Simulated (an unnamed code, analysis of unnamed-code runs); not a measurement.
# A hop of H in SrAl2S4 (Cccm), charge +1, part 2 of 4

Wanted: path and barrier of a jump of H in SrAl2S4 (Cccm) at charge +1. The case: H transfer from S to S, in a cell of 56 host atoms with 1 H put in.

unnamed code; plane-wave PAW DFT, PBEsol; nudged elastic band between two relaxed defect structures at fixed charge in a uniform background.

So far: Set-up; Relaxation of the start point, charge +1.

## (3) Relaxation of the end point, charge +1

Level of this step: plane-wave PAW DFT, PBEsol; relaxation of all atoms of a defect supercell at fixed charge in a uniform background (unnamed code).

The end point is relaxed in the same cell and settings, so that the two energies compare.

Input file qp1.end/input.yaml:

```yaml
crystal:
  lattice:
    - [0.0, 10.36681651, 10.41477529]
    - [5.9170856, 0.0, 10.41477529]
    - [5.9170856, 10.36681651, 0.0]
  atoms:
    - { symbol: Sr, position: [0.375, 0.875, 0.125] }
    - { symbol: Sr, position: [0.375, 0.875, 0.625] }
[... 5 atom lines left out ...]
    - { symbol: Sr, position: [0.625, 0.125, 0.875] }
[... 3 atom lines left out ...]
    - { symbol: Al, position: [0.61860937, 0.38139063, 0.61981371] }
[... 1 atom line left out ...]
    - { symbol: Al, position: [0.38139063, 0.61860937, 0.88018629] }
[... 10 atom lines left out ...]
    - { symbol: S, position: [0.32363617, 0.67636383, 0.09106716] }
    - { symbol: S, position: [0.32363617, 0.67636383, 0.59106716] }
[... 1 atom line left out ...]
    - { symbol: S, position: [0.82363617, 0.17636383, 0.59106716] }
[... 1 atom line left out ...]
    - { symbol: S, position: [0.17636383, 0.82363617, 0.90893284] }
    - { symbol: S, position: [0.67636383, 0.32363617, 0.40893284] }
    - { symbol: S, position: [0.67636383, 0.32363617, 0.90893284] }
[... 15 atom lines left out ...]
    - { symbol: S, position: [0.58256905, 0.58256905, 0.66743095] }
[... 5 atom lines left out ...]
    - { symbol: S, position: [0.41743095, 0.41743095, 0.83256905] }
[... 2 atom lines left out ...]
    - { symbol: H, position: [0.516334, 0.516334, 0.733666] }
total_charge: 1
basis:
  ecutwfc: 420
  xc_grid: 2
hamiltonian:
  xc: pbesol
kpoints:
  mp_grid: { grid: [1, 1, 1] }
scf:
  occupations: { method: fixed }
  max_iter: 60
output:
  forces: true
relax:
  f_tol: 0.02
  max_steps: 70
  random_displacement: { amplitude: 0.03, seed: 7954 }
```

On the command line:

```bash
dft run input.yaml --threads 4 --pin off --max-ram 7536MiB --backend cpu --events-out ev --progress --plain --runs-dir out
```

Numbers of over 12 decimals in the logs are rounded to 6 here.

Log:

```text
[...]
Crystal: 57 atoms, lattice volume = 1277.713 Å³
Basis set: ecut = 420 eV, 24919 PW (Γ), exchange–correlation on 200×162×160 points (8 copies of the dense FFT grid, shifted against one another)
Bands: 217, of which v1, the nominal top of the filled ones, is band 160 counted from 1 (159 counted from 0)
Symmetry: 1 space group operations
k-points: 1
[...]
SCF iter   1: F=—  HF=-64747.292186 eV  |F-HF|=—  |Δ(HF+E_count)|=         —  Δρ=3.94e-3  dr2=5.58e-1  ethr=1.77e-3  ⟨swp⟩=6.0  Hψ=768  notcnv=0  defer=54
[...]
SCF iter   6: F=-64747.109002 eV  HF=-64747.108992 eV  |F-HF|=9.43e-6  |Δ(HF+E_count)|=   2.01e-5  Δρ=2.08e-5  dr2=9.57e-6  ethr=3.12e-9  ⟨swp⟩=3.0  Hψ=820  notcnv=0
SCF 1 converged in 6 iterations: F = -64747.109002 eV  dr2 = 9.57e-6
[...]
--- Relaxed structure (17 steps of the walk, 17 accepted, 0 SCFs on fresh bases) ---
  F+E_penalty+E_count = -64750.20335173 eV   max|allowed force component| = 1.760e-2 eV/Å
  atoms:
    - { symbol: Sr, position: [0.372413, 0.877366, 0.125050] }
    - { symbol: Sr, position: [0.361686, 0.892934, 0.629564] }
    [... 9 atoms left out ...]
    - { symbol: Al, position: [0.615867, 0.366674, 0.624214] }
    [... 1 atom left out ...]
    - { symbol: Al, position: [0.355658, 0.619976, 0.896338] }
    [... 10 atoms left out ...]
    - { symbol: S, position: [0.317712, 0.677996, 0.091504] }
    - { symbol: S, position: [0.325957, 0.677548, 0.589816] }
    [... 1 atom left out ...]
    - { symbol: S, position: [0.823561, 0.172612, 0.591267] }
    [... 1 atom left out ...]
    - { symbol: S, position: [0.167997, 0.828078, 0.909626] }
    [... 1 atom left out ...]
    - { symbol: S, position: [0.674651, 0.329401, 0.904006] }
    [... 15 atoms left out ...]
    - { symbol: S, position: [0.579817, 0.570200, 0.686610] }
    [... 5 atoms left out ...]
    - { symbol: S, position: [0.410089, 0.413435, 0.834856] }
    [... 2 atoms left out ...]
    - { symbol: H, position: [0.612692, 0.500161, 0.783577] }
[key lines of the parts left out:]
SCF converged after 5 iterations
Free energy (F): -64750.203352 eV
Fermi energy:    4.501020 eV
```

Wall time 60 s (4 threads of Arm Neoverse V2, shared host); peak memory 1.2 GiB; 3.8 min of CPU time.

Relaxation path:

| step | energy less that of the first step (eV) | largest force component (eV/Å) |
| --- | --- | --- |
| 1 | 0.0000 | 5.3838 |
| 2 | -1.3428 | 2.1723 |
| 3 | -1.7178 | 0.6020 |
| 4 | -1.8293 | 0.7027 |
| 5 | -1.9810 | 0.9020 |
| 6 | -2.1817 | 0.9868 |
| 7 | -2.4064 | 0.9447 |
| 8 | -2.6281 | 0.7275 |
| 9 | -2.8199 | 0.5963 |
| 10 | -2.9745 | 0.4073 |
| 11 | -3.0591 | 0.2176 |
| 12 | -3.0869 | 0.1850 |
| 13 | -3.0885 | 0.0866 |
| 14 | -3.0912 | 0.0754 |
| 15 | -3.0942 | 0.0283 |
| 16 | -3.0942 | 0.0468 |
| 17 | -3.0943 | 0.0176 |

The atoms that moved most (Å, from the sites as typed, ahead of the random displacement, the mean shift of all atoms taken out):

| atom | dx | dy | dz | length |
| --- | --- | --- | --- | --- |
| H57 | 0.198 | 1.519 | 0.833 | 1.744 |
| Al14 | 0.102 | -0.096 | -0.256 | 0.291 |
| Sr4 | -0.257 | 0.059 | 0.099 | 0.282 |
| S48 | 0.038 | 0.173 | -0.159 | 0.239 |
| Al12 | -0.063 | 0.020 | -0.184 | 0.195 |
| Sr2 | 0.131 | -0.088 | 0.046 | 0.164 |
| S54 | -0.012 | -0.049 | -0.120 | 0.130 |
| Sr6 | 0.000 | -0.092 | -0.059 | 0.109 |

Neighbours of H57 at the end:

| atom | distance (Å) |
| --- | --- |
| S48 | 1.410 |
| S32 | 2.224 |
| Al14 | 2.485 |
| Sr4 | 2.713 |
| Al12 | 2.732 |
| S25 | 3.125 |
| S28 | 3.313 |
| S54 | 3.404 |

This step gave:

```
free energy                                                                                       : -64750.2034 eV
largest move from the ideal geometry of this structure, a common shift of the far atoms taken out : 1.770 Å
```

The relaxation gained 3.094 eV and ended with a largest force component of 0.018 eV/Å. The end lies within 1 meV of the start.

(Part 2 of 4 ends here.)

[Logs are printed without paths, hosts, clocks, repeated set-up lines and the standing remarks that a program may print on its own settings, such as how far it seeks lower states.]

[Hosts, paths, dates, database ids (printed as entryN), source tags and the programs' standing remarks are cut or masked in the printed files.]
